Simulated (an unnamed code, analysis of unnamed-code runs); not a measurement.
**V_P (+1) in a 216-atom cell of AlP (F-43m)**

Wanted: the geometry of V_P at charge +1 in AlP (F-43m), and the states that it brings. We take a cell of 216 host atoms with 1 P taken out.

Program: the unnamed code. Level of theory: plane-wave PAW DFT, LDA; relaxation and single points of a defect supercell at fixed charge in a uniform background. Results are calculated unless marked as measured.

## Step 1: The starting structure

The cell holds 215 atoms: 108 Al and 107 P. Its edges and angles: a = 16.301 Å, b = 16.301 Å, c = 16.301 Å, α = 90.0°, β = 90.0°, γ = 90.0°. It derives from AlP (space group F-43m). Nearest the centre at fractional (0.417, 0.417, 0.583): Al115 at 2.35 Å, Al106 at 2.35 Å, Al112 at 2.35 Å, Al107 at 2.35 Å, P118 at 3.84 Å, P117 at 3.84 Å, P111 at 3.84 Å, P110 at 3.84 Å. The cell carries charge +1.

Screening for the image-charge correction: ε∞ = 8.28, ε0 = 10.40, computed on the host (DFPT, PBEsol, on the LDA cell), and a cell off the functional's own equilibrium shifts the ionic part.

The cell's shortest repeat is 16.3 Å.

## Step 2: Geometry, LDA

Each atom starts 0.05 Å or so off its site in a random direction: a symmetric start keeps its symmetry, and would miss off-centre moves and Jahn–Teller distortions. Forces are taken at the zone centre alone. The cell holds 1 electron fewer than the neutral one, with a uniform background that keeps it neutral on the whole.

File qp1.relax_smeared/input.yaml:

```yaml
crystal:
  lattice:
    - [5.43374917, 0.0, 0.0]
    - [0.0, 0.0, -5.43374917]
    - [0.0, 5.43374917, 0.0]
  atoms:
    - { symbol: Al, position: [0.0, 0.0, 0.0] }
    - { symbol: Al, position: [0.0, 0.5, 0.5] }
    - { symbol: Al, position: [0.5, 0.0, 0.5] }
    - { symbol: Al, position: [0.5, 0.5, 0.0] }
    - { symbol: P, position: [0.25, 0.25, 0.75] }
    - { symbol: P, position: [0.25, 0.75, 0.25] }
    - { symbol: P, position: [0.75, 0.25, 0.25] }
    - { symbol: P, position: [0.75, 0.75, 0.75] }
  supercell: [3, 3, 3]
  defects: [{ vacancy: 108 }]
total_charge: 1
basis:
  ecutwfc: 420
  xc_grid: 2
hamiltonian:
  xc: lda
kpoints:
  mp_grid: { grid: [1, 1, 1] }
scf:
  occupations: { method: fermi_dirac, width: 0.01 }
  max_iter: 100
output:
  forces: true
  charged_corrections: { epsilon: 8.28, static_epsilon: 10.4 }
relax:
  f_tol: 0.01
  max_steps: 80
  random_displacement: { amplitude: 0.05, seed: 7 }
checkpoint:
  write: "../qp1.relax_smeared.run"
  compress: false
  write_wavefunctions: true
  write_every: 100000
```

The run is started by

```bash
$ dft run input.yaml --threads 4 --pin off --max-ram 18841MiB --backend cpu --events-out ev --progress --plain --runs-dir out
```

Numbers of over 12 decimals in the logs are rounded to 6 here.

Output:

```text
[... repeated set-up lines and file paths are left out, and long positions are rounded to six places ...]
Engine: dft, aarch64-unknown-linux-gnu
Pseudopotentials: kind: paw
Pseudopotential: Al, paw, valence charge 3, recommended cutoff 420 eV (normal), Al.paw
Pseudopotential: P, paw, valence charge 5, recommended cutoff 420 eV (normal), P.paw
Functional definition: SPW92
  exchange = slater_x
  correlation = pw_c
Crystal: 215 atoms, lattice volume = 4331.741 Å³
Basis set: ecut = 420 eV, 84823 PW (Γ), exchange–correlation on 240×240×240 points (8 copies of the dense FFT grid, shifted against one another)
Bands: 644, of which v1, the nominal top of the filled ones, is band 429 counted from 1 (428 counted from 0)
Symmetry: 1 space group operations
k-points: 1
Non-local potential: Al, projectors of the file, l = 0: 2, l = 1: 2, l = 2: 1
Non-local potential: P, projectors of the file, l = 0: 2, l = 1: 2, l = 2: 2
PAW form: soft (Blöchl's): semilocal exchange-correlation on the pseudo side does not see the compensation charge
PAW frozen core: Al, regenerated for the run's functional, and the local potential with it (the file was generated under x = pbe(κ = 0.804, μ = 0.219515), c = pbe(β = 0.066725))
PAW frozen core: P, regenerated for the run's functional, and the local potential with it (the file was generated under x = pbe(κ = 0.804, μ = 0.219515), c = pbe(β = 0.066725))
PAW one-centre angular grid: Al, 110 points (default); XC on 64 Gauss nodes
PAW one-centre angular grid: P, 110 points (default); XC on 64 Gauss nodes
Initial density: superposition of atomic densities (neutral atoms scaled as one to the charged cell's electrons: chi_scale 0, normalization atom), corrected by the library's trained network
Initial wavefunctions: pseudopotential atomic-orbital guess
Functional: x = slater, c = lda
SCF iter   1: F=—  HF=-133196.815236 eV  |F-HF|=—  |Δ(HF+E_count)|=         —  Δρ=4.12e-3  dr2=1.12e0  ethr=1.77e-3  ⟨swp⟩=8.0  Hψ=3516  notcnv=0  defer=96
preconditioner: auto → Resta (q_TF=auto, 2.083 Å⁻¹)  ε∞=4.9  [insulator: Δε(μ)=1.365 eV  Ē_g=8.400 eV  σ=0.010 eV  W_gap=1.00  n_scr=690 (ndim 8)  ℏωp=16.5 eV  f_vac=0.000  D(μ)=0.00/eV (n_scr^D=0)  ε∞_Penn≈4.9]
SCF iter   2: F=—  HF=-133196.587770 eV  |F-HF|=—  |Δ(HF+E_count)|=   2.27e-1  Δρ=2.33e-3  dr2=2.54e-1  ethr=1.31e-4  ⟨swp⟩=3.0  Hψ=989  notcnv=0  defer=204
SCF iter   3: F=—  HF=-133196.522627 eV  |F-HF|=—  |Δ(HF+E_count)|=   6.51e-2  Δρ=4.35e-4  dr2=2.26e-2  ethr=2.96e-5  ⟨swp⟩=3.0  Hψ=775  notcnv=0  defer=209
SCF iter   4: F=—  HF=-133196.519316 eV  |F-HF|=—  |Δ(HF+E_count)|=   3.31e-3  Δρ=1.03e-4  dr2=1.01e-3  ethr=2.63e-6  ⟨swp⟩=3.0  Hψ=680  notcnv=0  defer=209
SCF iter   5: F=—  HF=-133196.519542 eV  |F-HF|=—  |Δ(HF+E_count)|=   2.26e-4  Δρ=3.06e-5  dr2=9.84e-5  ethr=1.17e-7  ⟨swp⟩=3.0  Hψ=967  notcnv=0  defer=209
SCF iter   6: F=—  HF=-133196.519543 eV  |F-HF|=—  |Δ(HF+E_count)|=   5.66e-7  Δρ=8.40e-6  dr2=6.19e-6  ethr=1.15e-8  ⟨swp⟩=2.0  Hψ=836  notcnv=0  defer=209
SCF iter   7: F=-133196.519542 eV  HF=-133196.519542 eV  |F-HF|=4.19e-7  |Δ(HF+E_count)|=   4.75e-7  Δρ=2.19e-6  dr2=5.65e-7  ethr=2.91e-10  ⟨swp⟩=5.0  Hψ=1749  notcnv=0
SCF 1 converged in 7 iterations: F = -133196.519542 eV  dr2 = 5.65e-7
  greatest PAW one-centre occupation: 0.779 electrons in one spin orbital (limit 2), on the P atom at site 38 (counted from 0), in its partial waves of l = 0
relax step   1: F+E_penalty+E_count = -133196.51954203 eV  Δ(F+E_penalty+E_count) = +0.000e0 eV  max|allowed force component| = 1.108e0 eV/Å  Δτ_max = 0.0000 Å  (7 SCF iters, dr2 threshold 2.50e-6 eV, accepted)
[... the SCF cycles and remarks between the steps are left out from here to the last step ...]
relax step   2: F+E_penalty+E_count = -133199.34936258 eV  Δ(F+E_penalty+E_count) = -2.830e0 eV  max|allowed force component| = 4.009e-1 eV/Å  Δτ_max = 0.1125 Å  (6 SCF iters, dr2 threshold 7.68e-5 eV, accepted)
relax step   3: F+E_penalty+E_count = -133199.63415823 eV  Δ(F+E_penalty+E_count) = -2.848e-1 eV  max|allowed force component| = 2.349e-1 eV/Å  Δτ_max = 0.1648 Å  (6 SCF iters, dr2 threshold 1.00e-5 eV, accepted)
relax step   4: F+E_penalty+E_count = -133199.70498707 eV  Δ(F+E_penalty+E_count) = -7.083e-2 eV  max|allowed force component| = 1.995e-2 eV/Å  Δτ_max = 0.1767 Å  (6 SCF iters, dr2 threshold 7.22e-6 eV, accepted)
SCF iter   1: F=—  HF=-133199.707020 eV  |F-HF|=—  |Δ(HF+E_count)|=         —  Δρ=2.24e-4  dr2=3.07e-3  ethr=2.77e-6  ⟨swp⟩=6.0  Hψ=1816  notcnv=0  defer=209
SCF iter   2: F=—  HF=-133199.706486 eV  |F-HF|=—  |Δ(HF+E_count)|=   5.34e-4  Δρ=1.15e-4  dr2=5.11e-4  ethr=3.58e-7  ⟨swp⟩=2.0  Hψ=947  notcnv=0  defer=209
SCF iter   3: F=—  HF=-133199.706378 eV  |F-HF|=—  |Δ(HF+E_count)|=   1.08e-4  Δρ=2.88e-5  dr2=3.89e-5  ethr=5.96e-8  ⟨swp⟩=2.0  Hψ=757  notcnv=0  defer=209
SCF iter   4: F=—  HF=-133199.706572 eV  |F-HF|=—  |Δ(HF+E_count)|=   1.94e-4  Δρ=4.23e-6  dr2=2.29e-6  ethr=4.53e-9  ⟨swp⟩=3.0  Hψ=758  notcnv=0  defer=209
SCF iter   5: F=—  HF=-133199.706572 eV  |F-HF|=—  |Δ(HF+E_count)|=   9.83e-8  Δρ=1.49e-6  dr2=2.69e-7  ethr=2.67e-10  ⟨swp⟩=2.0  Hψ=831  notcnv=0  defer=209
SCF iter   6: F=-133199.706572 eV  HF=-133199.706572 eV  |F-HF|=1.13e-8  |Δ(HF+E_count)|=   1.79e-8  Δρ=4.04e-7  dr2=1.90e-8  ethr=1.17e-11  ⟨swp⟩=5.0  Hψ=1750  notcnv=0
SCF 5 converged in 6 iterations: F = -133199.706572 eV  dr2 = 1.90e-8
relax step   5: F+E_penalty+E_count = -133199.70657216 eV  Δ(F+E_penalty+E_count) = -1.585e-3 eV  max|allowed force component| = 5.119e-3 eV/Å  Δτ_max = 0.0283 Å  (6 SCF iters, accepted)
NSCF: frozen V_eff on 1 k-points
the band table was solved once a step of the walk had ended and its energy, with any forces and stress, was formed, with the checks that follow a solve (2944 applications of the Hamiltonian). They found nothing against the state; [...]
SCF converged after 6 iterations
Free energy (F): -133199.706572 eV
Harris-Foulkes:  -133199.706572 eV  (|F-HF|=1.13e-8)
Internal energy: -133199.706572 eV  (E = F + TS)
E sigma→0 (E₀):  -133199.706572 eV
Fermi energy:    5.676468 eV
--- Per-component energies (eV) ---
  E_band       = 411.555156
  E_kinetic    = 10117.764054
  E_local      = -9062.721942  (includes V_loc(G=0)·N_el)
  E_nonlocal   = 5006.914668
  E_hartree    = 2701.023026
  E_xc         = -10823.296063
  E_vxc        = -9712.918818  (∫ρ·V_xc dr)
  E_paw        = -105686.424864  (= ΣΔE_a)
  E_vpaw       = -1339.528113  (= ΣTr[D̂ρ^β])
  E_aug_tail   = -0.000068  (compensation charges beyond the density's cutoff)
  E_ewald      = -25471.539378
  E_core_change = 18.573995  (= ΣΔE_core)
  E_smearing   = -0.000000  (= −TS)
  E_closure    = -0.000000  (closes the sum)
  E_deformation_potential = 12.229787  (in the stress; not in F)
  Σ components = -133199.706572   (vs F -133199.706572, Δ=0.00e0)
--- Forces (eV/Å), atoms counted from 1 ---
  atom   1  Al    -0.00199417     0.00108824     0.00061265
  atom   2  Al    -0.00115293    -0.00057733     0.00133363
  [... 37 atoms left out ...]
  atom  40  P     -0.00054384    -0.00027920    -0.00034391
  [... 65 atoms left out ...]
  atom 106  Al     0.00123477     0.00435565     0.00310564
  atom 107  Al    -0.00386410     0.00230317    -0.00483890
  [... 1 atom left out ...]
  atom 109  P     -0.00027782     0.00041756     0.00069684
  atom 110  P      0.00161139    -0.00032184     0.00065313
  atom 111  P      0.00011395    -0.00067994     0.00086162
  atom 112  Al     0.00248651    -0.00449524    -0.00185213
  [... 2 atoms left out ...]
  atom 115  Al    -0.00310578    -0.00243109     0.00276642
  [... 1 atom left out ...]
  atom 117  P      0.00043252    -0.00012791     0.00023853
  atom 118  P      0.00054200    -0.00038398    -0.00069760
  [... 97 atoms left out ...]
  max |Σ_I F_I| component: 5.99e-6 eV/Å
--- Charged-cell corrections in eV (Makov–Payne, q = +1.000 e, ε = 10.400) ---
  F (periodic)     = -133199.706572  (uncorrected; the corrections below are reported, never added to it)
  E_corr1          = +0.120496  (monopole, q²α_M/2εL)
  F Makov-Payne    = -133199.586076  (F + E_corr1; no measured alignment; for a localised charge, not one spread in a band: unchecked)
  no potential alignment in this run, which stands beside a crystal: run the host's input off dft write-host-input, and read the two finished runs by dft place-levels (neither reads a slab, a wire or a sheet, whose cell leaves a vacuum)
--- Band table (eV) ---
  k-point 0: bands = ["-6.6084", "-6.2080", "-6.2080", "-6.2078", [... 636 left out ...] "10.0776", "10.0778", "10.1830", "10.1830"]
--- Relaxed structure (5 steps of the walk, 5 accepted, 0 SCFs on fresh bases) ---
  F+E_penalty+E_count = -133199.70657216 eV   max|allowed force component| = 5.119e-3 eV/Å
  atoms:
    - { symbol: Al, position: [0.000137, -2.857538772019703e-5, 9.850515280989108e-5] }
    - { symbol: Al, position: [8.600330720223011e-5, 0.166711, 0.166737] }
    [... 37 atoms left out ...]
    - { symbol: P, position: [0.252271, 0.581145, 0.584173] }
    [... 65 atoms left out ...]
    - { symbol: Al, position: [0.336287, 0.497177, 0.502919] }
    - { symbol: Al, position: [0.497514, 0.335878, 0.502734] }
    [... 1 atom left out ...]
    - { symbol: P, position: [0.417519, 0.581166, 0.418915] }
    - { symbol: P, position: [0.581368, 0.417332, 0.418852] }
    - { symbol: P, position: [0.581323, 0.581165, 0.582754] }
    - { symbol: Al, position: [0.336197, 0.336040, 0.664088] }
    [... 2 atoms left out ...]
    - { symbol: Al, position: [0.497328, 0.497198, 0.664030] }
    [... 1 atom left out ...]
    - { symbol: P, position: [0.416073, 0.581180, 0.748024] }
    - { symbol: P, position: [0.581316, 0.415905, 0.747987] }
    [... 97 atoms left out ...]
```

It took 6.7 min on 4 threads of Arm Neoverse V2, shared host; peak memory 6.7 GiB.

The steps of the relaxation:

| step | energy less that of the first step (eV) | largest force component (eV/Å) |
| --- | --- | --- |
| 1 | 0.0000 | 1.1083 |
| 2 | -2.8298 | 0.4009 |
| 3 | -3.1146 | 0.2349 |
| 4 | -3.1854 | 0.0200 |
| 5 | -3.1870 | 0.0051 |

The atoms that moved most (Å, from the sites as typed, ahead of the random displacement, the mean shift of all atoms taken out):

| atom | dx | dy | dz | length |
| --- | --- | --- | --- | --- |
| Al106 | 0.046 | 0.046 | 0.045 | 0.079 |
| Al115 | -0.046 | -0.045 | 0.045 | 0.078 |
| Al112 | 0.045 | -0.044 | -0.045 | 0.077 |
| Al107 | -0.043 | 0.043 | -0.042 | 0.074 |
| P39 | 0.035 | 0.035 | 0.012 | 0.051 |
| P40 | 0.035 | 0.012 | 0.035 | 0.051 |
| P118 | -0.035 | -0.035 | 0.012 | 0.051 |
| P109 | 0.012 | 0.035 | 0.035 | 0.050 |

The largest force component ends at 0.0051 eV/Å, within the tolerance of 0.01 eV/Å. The energy fell by 3.19 eV, counted from the randomly displaced start.

The atoms nearest to the centre after the run:

| atom | distance (Å) |
| --- | --- |
| Al106 | 2.271 |
| Al112 | 2.276 |
| Al115 | 2.277 |
| Al107 | 2.280 |
| P39 | 3.790 |
| P40 | 3.791 |
| P109 | 3.791 |
| P16 | 3.792 |
| P86 | 3.794 |
| P111 | 3.794 |
| P47 | 3.794 |
| P110 | 3.794 |
| P117 | 3.795 |
| P94 | 3.796 |
| P118 | 3.796 |
| P88 | 3.797 |

[end of part 1 of 2]

[Logs are printed without paths, hosts, clocks, repeated set-up lines and the standing remarks that a program may print on its own settings, such as how far it seeks lower states.]

[Hosts, paths, dates, database ids (printed as entryN), source tags and the programs' standing remarks are cut or masked in the printed files.]

[A defect's name tells the site on which it was built; relaxed atoms can leave that site.]

[For some hosts the program warned that the k-mesh of the response run may be too coarse for force constants and the static dielectric constant; such warnings are not shown here.]
